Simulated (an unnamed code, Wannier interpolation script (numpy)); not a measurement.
# TiAg: Hall response under strain

How sensitive is the Hall response of TiAg to the lattice?

Method: PBEsol, plane waves, spinors with spin–orbit coupling; Wannier interpolation on the unnamed code's states.

### Step 1. Set-up

It takes space group P4/mmm (No. 123, tetragonal). The conventional cell has a = 2.902 Å, b = 2.902 Å, c = 4.077 Å, α = 90.00°, β = 90.00°, γ = 90.00°. Nearest to Ti lie 8 Ag at 2.89 Å and 4 Ti at 2.90 Å. Nearest to Ag lie 8 Ti at 2.89 Å and 4 Ag at 2.90 Å. Farther neighbours are not listed.

The cell is taken from the Crystallography Open Database. 

### Step 2. The state with spin–orbit coupling, the unnamed code

Anomalous and spin Hall currents need spin–orbit coupling here, so the states are spinors from the start. The run fixes the density and the energy scale for the windows of the Wannier step. With the coupling on, the direction of the moments lowers the symmetry and decides which components may be finite. A path through the zone is solved too, as a test for the model.

Starting order: parallel moments, majority spin along (0.00, 0.00, 1.00).

input.yaml

```yaml
crystal:
  lattice:
    - [2.902, 0.0, 0.0]
    - [0.0, 2.902, 0.0]
    - [0.0, 0.0, 4.077]
  atoms:
    - { symbol: Ti, position: [0.5, 0.5, 0.5], spin: 1.0, spin_axis: [0.0, 0.0, 1.0] }
    - { symbol: Ag, position: [0.0, 0.0, 0.0] }
kpoints:
  mp_grid: { grid: [7, 7, 5] }
  band_path:
    path:
      - [0.0, 0.0, 0.0]
      - [0.0, 0.5, 0.0]
      - [0.5, 0.5, 0.0]
      - [0.0, 0.0, 0.0]
      - [0.0, 0.0, 0.5]
      - [0.0, 0.5, 0.5]
    npoints: 15
scf:
  occupations: { method: fermi_dirac, width: 0.05 }
  n_extra_bands: 23
  max_iter: 120
hamiltonian:
  xc: pbesol
  pseudopotentials: { kind: nc_fr }
magnetization:
  noncollinear: true
  spin_orbit: true
basis:
  ecutwfc: 910.0
output:
  write_bands: true
  eigenvalues: true
checkpoint:
  write: ck
```

On the command line:

```
$ dft run input.yaml --threads 2 --pin off --max-ram 5120MiB --backend cpu --events-out ev --progress --plain --runs-dir out
```

Numbers of over 12 decimals in the logs are rounded to 6 here.

The program printed:

```text
Warning: basis.ecutwfc = 910 eV is below the records' recommended 1142.878222 eV, and the density's cutoff is lower with it unless basis.ecutrho_ratio is high enough to keep the records' density cutoff: compare with a run at a higher cutoff
scf.n_extra_bands = 23 over 31 filled bands (N_el = 31.0): the run solves 54 bands
Engine: dft, aarch64-unknown-linux-gnu
Pseudopotentials: kind: nc_fr
[...]
k-point 0: bands = [... 27 lower, 11.7236, 14.4008, 15.0964, 15.6418, 15.7745, 17.3081, 17.4839, 17.5218, ... 19 higher]
  k-point 1: bands = [... 27 lower, 11.7340, 14.2891, 14.2964, 14.7782, 15.5445, 16.5457, 17.0371, 17.2593, ... 19 higher]
  k-point 2: bands = [... 27 lower, 11.7509, 12.2524, 12.5734, 14.1268, 15.3885, 16.0342, 16.6898, 16.9165, ... 19 higher]
  k-point 29: bands = [... 27 lower, 13.9664, 14.1217, 14.4982, 14.6465, 15.0620, 16.9607, 17.6690, 18.0155, ... 19 higher]
[key lines of the parts left out:]
SCF converged after 16 iterations
Magnetization: |M| = 1.0319 μB,  M = (+0.0000, -0.0000, +1.0319) μB
Free energy (F): -5827.852457 eV
Fermi energy:    15.475568 eV
```

The job ended after 66 s (2 threads of Arm Neoverse V1, shared host; peak memory 0.63 GiB).

Read from the output:

| Property | Result |
| --- | --- |
| Fermi energy | 15.48 eV |
| magnetization | 1.032 μB |

The run ends ferromagnetic, in the typed pattern.

The cutoff lies under the one recommended for these potentials, to save time; total energies need not be converged at it.

### Step 3. Overlaps and projections

The dense sums are done on a tight-binding model made from this coarse mesh. The frozen window covers the Fermi energy, where the model has to be best; the outer window reaches high to give the trial orbitals states to project on.

Trial orbitals: Ti 4s, Ti 4p, Ti 3d, Ag 5s, Ag 5p and Ag 4d (36 spinor functions). The windows are counted from the Fermi energy of the run before: outer to 37.4 eV above it, frozen to 3.0 eV.

input.yaml, the sections that differ from step 2:

```yaml
kpoints:
  mp_grid: { grid: [7, 7, 5] }
checkpoint:
  read: ck
  post_process_only: true
output:
  wannier:
    kmesh: [5, 5, 4]
    projections:
      - { species: Ti, l: s, shell: 4 }
      - { species: Ti, l: p, shell: 4 }
      - { species: Ti, l: d, shell: 3 }
      - { species: Ag, l: s, shell: 5 }
      - { species: Ag, l: p, shell: 5 }
      - { species: Ag, l: d, shell: 4 }
    seedname: w
    disentanglement: { window: [7.86, 52.86], frozen_window: [7.86, 18.48] }
# crystal, scf, hamiltonian, magnetization, basis: as in step 2
```

The program printed:

```text
[...]
Ti: the file doesn't list 4p, so it is added from the neutral free atom
Ag: the file doesn't list 5p, so it is added from the neutral free atom
[...]
Crystal: 2 atoms, lattice volume = 34.335 Å³
Basis set: ecut = 910 eV, 2141 PW (Γ)
Bands: 54, of which v1, the nominal top of the filled ones, is band 31 counted from 1 (30 counted from 0)
Symmetry: 8 space group operations + 8 with time reversal
[...]
--- Band table (eV; the first three rows and the last of 30) ---
  k-point 0: bands = [... 27 lower, 11.7236, 14.4008, 15.0964, 15.6418, 15.7745, 17.3081, 17.4839, 17.5218, ... 19 higher]
  k-point 1: bands = [... 27 lower, 11.7340, 14.2891, 14.2964, 14.7782, 15.5445, 16.5457, 17.0371, 17.2593, ... 19 higher]
  k-point 2: bands = [... 27 lower, 11.7509, 12.2524, 12.5734, 14.1268, 15.3885, 16.0342, 16.6898, 16.9165, ... 19 higher]
  k-point 29: bands = [... 27 lower, 13.9664, 14.1217, 14.4982, 14.6465, 15.0620, 16.9607, 17.6690, 18.0155, ... 19 higher]
[key lines of the parts left out:]
Magnetization: |M| = 1.0319 μB,  M = (-0.0000, -0.0000, +1.0319) μB
Free energy (F): -5827.852457 eV
Fermi energy:    15.475568 eV
```

Elapsed: 2.6 min, on 2 threads; peak memory 1.3 GiB; 5 min of CPU time.

The run warns that some states missed the solver's threshold; the test on the path below shows whether that reached the model.

The run wrote the overlaps, projections and energies for the next step.

### Step 4. Sums over the zone

Now the model is summed over the zone. Several meshes show the convergence; the finer ones use the symmetry of the state to skip equivalent points.

A script picks the subspace from the projections, lowers the spread by a short descent, and takes spin and orbital operators from the orthonormalised projections. Pairs of states closer than 0.02 eV are damped in the spin and orbital sums (the key broadening serves the optics alone). Meshes are rounded to multiples of the Wannier mesh, and the results are averaged over the point group, which imposes its zeros and equalities. The tops of the windows are set anew from the energies on the Wannier mesh. Vectors are given as (σ_yz, σ_zx, σ_xy). The axis is that of the majority spin, which the programs print as a positive magnetization (up less down electrons); the magnetic moment of electrons points against their spin, so papers that count along it give the other sign.

berry.in

```
seed = w
model = projections
fermi_energy = 15.47557
temperature = 300
threads = 2
electrons = 15
moments = -0.000 -0.000 0.671  -0.000 -0.000 0.073
meshes = 15 15 12  35 35 28  50 50 40
reduce_mesh = true
outer_window = 7.86 52.59
frozen_window = 7.86 18.48
subspace_iterations = 15
spread_steps = 150
start = atomic
broadening = 0.2
plane = -0.0 -0.5 -0.5  0 1 0  0 0 1
plane_points = 61
node_window = 0.2
node_mesh = 14
tight_binding_limit = true
bands_file = bands.tsv
path = 0 0 0  0 0.5 0  0.5 0.5 0  0 0 0  0 0 0.5  0 0.5 0.5
check_window = 1.5
```

On the command line:

```
$ python berry.py berry.in
```

The program printed:

```text
Wannier interpolation of Berry-phase quantities

 bands 88, functions 36, k-points 100 (5 5 4), neighbours 6
 states in the outer window: 61 to 71; frozen: 19 to 24
 subspace: Omega_I = 28.6031 A^2 after 15 iterations; least singular value of the projections 5.51e-02; spread descent 45 steps; share on the trial orbitals 0.9896
 total spread 46.5521 A^2
   n      centre (A)                     spread (A^2)
   1    1.4510    1.4510    2.0385     1.8122
   2    1.4510    1.4510    2.0385     1.8155
   3    1.4510    1.4510    2.0385     2.1777
   4    1.4510    1.4510    2.0385     2.1864
   5    1.4510    1.4510    2.0385     2.2052
   6    1.4510    1.4510    2.0385     2.2249
[...]
sums are averaged over 16 operations of the point group (8 with time reversal)
 Fermi level of the model for 15 electrons at 300 K: 15.5359 eV (+60 meV from the typed one)

 bands on the path within 1.5 eV of the Fermi level: miss against the run's own, r.m.s. 14.9 meV, largest 110 meV (930 levels)
 model ready after 20 s

 anomalous Hall conductivity at the Fermi level (S/cm)
   mesh            T = 0: yz          zx          xy    |  T: yz          zx          xy       seconds   points summed
   15   15   12          0.0         0.0        96.7  |         0.0         0.0        93.1       8.8      2700
   35   35   28          0.0         0.0       -66.0  |         0.0         0.0        21.7       9.6      4000
   50   50   40          0.0         0.0      -459.1  |         0.0         0.0       -47.1      25.5     12600
 mesh 15 15 12: spin Hall z:xy x:yz y:zx     -17.3     431.1     103.3; orbital    2581.2    2598.9    2110.3; Nernst   0.000   0.000   1.329
 mesh 35 35 28: spin Hall z:xy x:yz y:zx     -13.3     282.9     242.1; orbital    2614.4    2708.8    2126.7; Nernst   0.000   0.000   0.782
 mesh 50 50 40: spin Hall z:xy x:yz y:zx     -13.0     262.2     217.9; orbital    2567.8    2718.7    2188.7; Nernst   0.000   0.000  -0.032
 without the off-diagonal position elements, mesh 35 35 28, at T:         0.0         0.0        22.3
 largest part removed by the averaging on the shifted mesh 15 15 12 (noise of model and mesh): ahc 11, shc 169, ohc 50

 at the Fermi level, T = 300 K: states below 14.996, density of states 2.072 /eV a cell
 anomalous Nernst conductivity yz zx xy (A/(m K)):     0.000     0.000    -0.032
 plasma energies xx yy zz (eV):    5.442    5.442    5.093
 spin moment of the model (muB):    0.000    0.000    0.949
 orbital moment about the atoms (muB):   0.0000   0.0000  -0.0122
 spin Hall conductivity ((hbar/e) S/cm); rows current, columns field
   x         0.0        0.0        0.0
             0.0        0.0      262.2
             0.0     -217.9        0.0
   y         0.0        0.0     -262.2
             0.0        0.0        0.0
           217.9        0.0        0.0
   z         0.0      -13.0        0.0
            13.0        0.0        0.0
             0.0        0.0        0.0
 orbital (atom-centred) Hall conductivity ((hbar/e) S/cm); rows current, columns field
   x         0.0        0.0        0.0
             0.0        0.0     2718.7
             0.0    -2188.7        0.0
   y         0.0        0.0    -2718.7
             0.0        0.0        0.0
          2188.7        0.0        0.0
   z         0.0     2567.8        0.0
         -2567.8        0.0        0.0
             0.0        0.0        0.0
[...]
curvature map on 61 x 61 points: largest |Omega| x y z (A^2)        0.0       45.9       11.9

 touching points of neighbouring bands within 0.2 eV: 40 found (20 s; the search isn't exhaustive)
    k (fractional)              lower band  E-EF (eV)  Chern number
   0.0129   0.0129   0.0777       15       0.093 line or unresolved
  -0.2642  -0.2862   0.0000       13       0.152 line or unresolved
  -0.0377  -0.0377  -0.0740       15       0.119 line or unresolved
  -0.2396  -0.2417  -0.1839       14      -0.081 line or unresolved
   0.2522   0.3093   0.0000       13       0.135 line or unresolved
   0.3093   0.2522   0.0000       13       0.135 line or unresolved
   0.1583  -0.4136  -0.5000       15      -0.099 line or unresolved
  -0.4136   0.1583  -0.5000       15      -0.099 line or unresolved
  -0.1860  -0.4023   0.0001       16       0.181 line or unresolved
  -0.4023  -0.1860   0.0001       16       0.181 line or unresolved
  -0.4265   0.1673   0.0000       15      -0.078 line or unresolved
   0.1673  -0.4265   0.0000       15      -0.078 line or unresolved
  -0.4164   0.1628   0.0000       16       0.024 line or unresolved
   0.1628  -0.4164   0.0000       16       0.024 line or unresolved
  -0.0272   0.0272  -0.0760       15       0.105 line or unresolved
   0.0271  -0.0271  -0.0760       15       0.105 line or unresolved
   0.4209   0.1795   0.0000       15      -0.008 line or unresolved
   0.1795   0.4209   0.0000       15      -0.008 line or unresolved
   0.2522  -0.3092   0.0000       13       0.135 line or unresolved
  -0.3092   0.2522   0.0000       13       0.135 line or unresolved
  -0.4267  -0.1668   0.0000       15      -0.081 line or unresolved
  -0.1668  -0.4267   0.0000       15      -0.081 line or unresolved
   0.0278   0.0278  -0.0759       15       0.105 line or unresolved
  -0.0342  -0.0342   0.0748       15       0.113 line or unresolved
   0.4022   0.1862  -0.0052       16       0.183 line or unresolved
   0.1862   0.4022  -0.0052       16       0.183 line or unresolved
  -0.2424  -0.2390  -0.1839       14      -0.081 line or unresolved
  -0.1880   0.4162  -0.0991       15       0.048 line or unresolved
   0.4162  -0.1880  -0.0991       15       0.048 line or unresolved
   0.3032  -0.2543   0.0000       13       0.139 line or unresolved
  -0.2543   0.3032   0.0000       13       0.139 line or unresolved
  -0.1939  -0.2049   0.0000       14       0.041 line or unresolved
  -0.3135  -0.2514   0.0000       13       0.134 line or unresolved
  -0.2514  -0.3135   0.0000       13       0.134 line or unresolved
  -0.1259   0.2186   0.0000       14      -0.024 line or unresolved
   0.2186  -0.1259   0.0000       14      -0.024 line or unresolved
  -0.2274  -0.2542   0.1839       14      -0.084 line or unresolved
   0.2549   0.2267   0.1839       14      -0.084 line or unresolved
   0.2267   0.2549   0.1839       14      -0.084 line or unresolved
   0.2376  -0.2437   0.1839       14      -0.081 line or unresolved

 done after 98 s
```

Wall time 98 s (2 threads); peak memory 0.43 GiB.

Counting electrons on the dense mesh moves the Fermi energy by +60 meV from the typed one; the mesh and smearing of the self-consistent run and the miss of the model all enter. All sums of the script use the moved value.

The model follows the run's bands within 1.5 eV of the Fermi energy to 15 meV r.m.s. and 110 meV at worst, inside the 50 and 400 meV that were set as limits.

On the meshes from coarse to fine the Hall conductivity along the spin axis at 300 K reads 93, 22 and -47 S/cm. The last step changes it by about 146 %, so the sum is not converged.

On the meshes from coarse to fine the spin Hall component z:xy at 300 K reads -17, -13 and -13 (hbar/e) S/cm. The value is small.

T = 300 K, mesh [50, 50, 40]. The anomalous Hall conductivity, xy by shift of the Fermi energy, zero at the neutral filling:

shift of the Fermi energy (eV), anomalous Hall conductivity, xy (S/cm) and a bar from the least value:
```
    -1.50        -79 ###############
    -1.40       -301 #############
    -1.30       -582 ##########
    -1.20       -777 #######
    -1.10      -1429 
    -1.00       -138 ###############
    -0.90        831 #########################
    -0.80       1237 ##############################
    -0.65         24 ################
    -0.55        102 #################
    -0.45        394 #####################
    -0.35        115 #################
    -0.25        -97 ###############
    -0.15         53 #################
    -0.05        -32 ################
     0.00        -47 ################
     0.05        -26 ################
     0.15         -8 ################
     0.25         30 ################
     0.35        103 #################
     0.45        121 #################
     0.55        130 ##################
     0.65        152 ##################
     0.80       -228 ##############
     0.90       -217 ##############
     1.00        -16 ################
     1.10        296 ###################
     1.20         35 ################
     1.30        118 #################
     1.40        232 ###################
     1.50        189 ##################
```

T = 300 K, mesh [50, 50, 40]. Spin Hall conductivity, z:xy against shift of the Fermi energy, zero at the neutral filling:

shift of the Fermi energy (eV), spin Hall conductivity, z:xy ((hbar/e) S/cm) and a bar from the least value:
```
    -1.50         77 #####
    -1.35        181 ########
    -1.20        502 ##################
    -1.05        740 ##########################
    -0.95        513 ###################
    -0.80        877 ##############################
    -0.65        214 #########
    -0.50        166 ########
    -0.35         97 #####
    -0.20         66 ####
    -0.05         -4 ##
     0.00        -13 ##
     0.05        -30 #
     0.20        -42 #
     0.35        -30 #
     0.50        -38 #
     0.65        -34 #
     0.80          8 ###
     0.95        -12 ##
     1.05        -76 
     1.20        -62 
     1.35        -28 ##
     1.50          1 ##
```

### Step 5. SCF on spinors, the unnamed code

The cell is changed (axial strain -0.040, counted from the unstrained cell), and the chain is run anew.

Starting order: parallel moments, majority spin along (0.00, 0.00, 1.00).

The cell differs from the one that the last finished run ended in (a 2.902 → 2.962 Å, b 2.902 → 2.962 Å, c 4.077 → 3.914 Å).

input.yaml, the sections that differ from step 3:

```yaml
crystal:
  lattice:
    - [2.96184135, 0.0, 0.0]
    - [0.0, 2.96184135, 0.0]
    - [0.0, 0.0, 3.91392]
  atoms:
    - { symbol: Ti, position: [0.5, 0.5, 0.5], spin: 1.0, spin_axis: [0.0, 0.0, 1.0] }
    - { symbol: Ag, position: [0.0, 0.0, 0.0] }
kpoints:
  mp_grid: { grid: [7, 7, 6] }
  band_path:
    path:
      - [0.0, 0.0, 0.0]
      - [0.0, 0.5, 0.0]
      - [0.5, 0.5, 0.0]
      - [0.0, 0.0, 0.0]
      - [0.0, 0.0, 0.5]
      - [0.0, 0.5, 0.5]
    npoints: 15
output:
  write_bands: true
  eigenvalues: true
checkpoint:
  write: ck
# scf, hamiltonian, magnetization, basis: as in step 3
```

On the command line:

```
$ dft run input.yaml --threads 2 --pin off --max-ram 5120MiB --backend cpu --events-out ev --progress --plain --runs-dir out
```

The program printed:

```text
[...]
Crystal: 2 atoms, lattice volume = 34.335 Å³
Basis set: ecut = 910 eV, 2147 PW (Γ)
Bands: 54, of which v1, the nominal top of the filled ones, is band 31 counted from 1 (30 counted from 0)
Symmetry: 8 space group operations + 8 with time reversal
[...]
k-points: 40 of 294 (time reversal used)
[...]
k-point 0: bands = [... 27 lower, 11.6015, 14.5538, 15.2971, 15.7682, 15.9757, 17.3983, 17.4375, 17.8745, ... 19 higher]
  k-point 1: bands = [... 27 lower, 11.6120, 14.4568, 14.8315, 15.3969, 15.6788, 17.1870, 17.2304, 17.2472, ... 19 higher]
  k-point 2: bands = [... 27 lower, 11.6324, 13.2776, 13.6562, 14.2606, 15.5002, 16.4908, 16.8081, 16.8545, ... 19 higher]
  k-point 39: bands = [... 27 lower, 13.8391, 13.9583, 14.2627, 14.4103, 14.8450, 17.0145, 17.7590, 17.8620, ... 19 higher]
[key lines of the parts left out:]
SCF converged after 18 iterations
Magnetization: |M| = 1.0564 μB,  M = (+0.0000, -0.0000, +1.0564) μB
Free energy (F): -5827.830767 eV
Fermi energy:    15.490344 eV
```

Wall time 76 s (2 threads); peak memory 0.63 GiB.

This step gave:

- Fermi energy: 15.49 eV
- magnetization: 1.056 μB

The run ends ferromagnetic, in the typed pattern.

### Step 6. The Wannier set

The Wannier step is made anew for this run.

Trial orbitals: Ti 4s, Ti 4p, Ti 3d, Ag 5s, Ag 5p and Ag 4d (36 spinor functions). The windows are counted from the Fermi energy of the run before: outer to 37.4 eV above it, frozen to 3.0 eV.

input.yaml, the sections that differ from step 5:

```yaml
kpoints:
  mp_grid: { grid: [7, 7, 6] }
checkpoint:
  read: ck
  post_process_only: true
output:
  wannier:
    kmesh: [5, 5, 4]
    projections:
      - { species: Ti, l: s, shell: 4 }
      - { species: Ti, l: p, shell: 4 }
      - { species: Ti, l: d, shell: 3 }
      - { species: Ag, l: s, shell: 5 }
      - { species: Ag, l: p, shell: 5 }
      - { species: Ag, l: d, shell: 4 }
    seedname: w
    disentanglement:
      window: [7.87, 52.87]
      frozen_window: [7.87, 18.49]
      conv_tol: 1.0e-07
      mix: 1.0
    minimise: true
    conv_tol: 1.0e-05
    max_iter: 1500
    write_tb: true
    ahc: { kmesh: [15, 15, 12], sigma_tolerance_s_per_cm: 50.0 }
# crystal, scf, hamiltonian, magnetization, basis: as in step 5
```

The program printed:

```text
[...]
Ti: the file doesn't list 4p, so it is added from the neutral free atom
Ag: the file doesn't list 5p, so it is added from the neutral free atom
[...]
Crystal: 2 atoms, lattice volume = 34.335 Å³
Basis set: ecut = 910 eV, 2147 PW (Γ)
Bands: 54, of which v1, the nominal top of the filled ones, is band 31 counted from 1 (30 counted from 0)
Symmetry: 8 space group operations + 8 with time reversal
[...]
WARN: <dir> 4244 periodic images of 4122 elements of H(R) lie 4.88e-4 to 1.95e-3 Å beyond their element's nearest image, near the 9.77e-4 Å window within which an element is shared among its images; whether they share it moves the interpolated H(k) by 6.0e-2 eV (Frobenius norm, root mean square over the Brillouin zone); at the model's own mesh points H(k) does not change
[key lines of the parts left out:]
Magnetization: |M| = 1.0564 μB,  M = (+0.0000, +0.0000, +1.0564) μB
Free energy (F): -5827.830767 eV
Fermi energy:    15.490344 eV
```

Wall time 3.6 min (2 threads); peak memory 1.3 GiB; 7 min of CPU time.

Numbers from this step:

```yaml
gauge_invariant_spread: 28.20 Å²
total_spread: 35.60 Å²
line_searches_of_the_spread: 69
subspace_iterations: 85
mean_miss_of_frozen_states_between_mesh_points: 0.003738 eV
```

The run warns that some states missed the solver's threshold; the test on the path below shows whether that reached the model.

(Part 1 of 2 ends here.)

[Logs and program files are shortened in this print: banners, set-up blocks, solver, clock and traceback lines can be left out without a mark of their own.]

[Logs are printed without paths, hosts, clocks, repeated set-up lines and the standing remarks that a program may print on its own settings, such as how far it seeks lower states.]

[Hosts, paths, dates, database ids (printed as entryN), source tags and the programs' standing remarks are cut or masked in the printed files.]

[Where a cell is said to come from a database of computed structures, the database is the Materials Project.]

[Lattice constants of own cells that a recipe calls measured were typed without a cited source.]
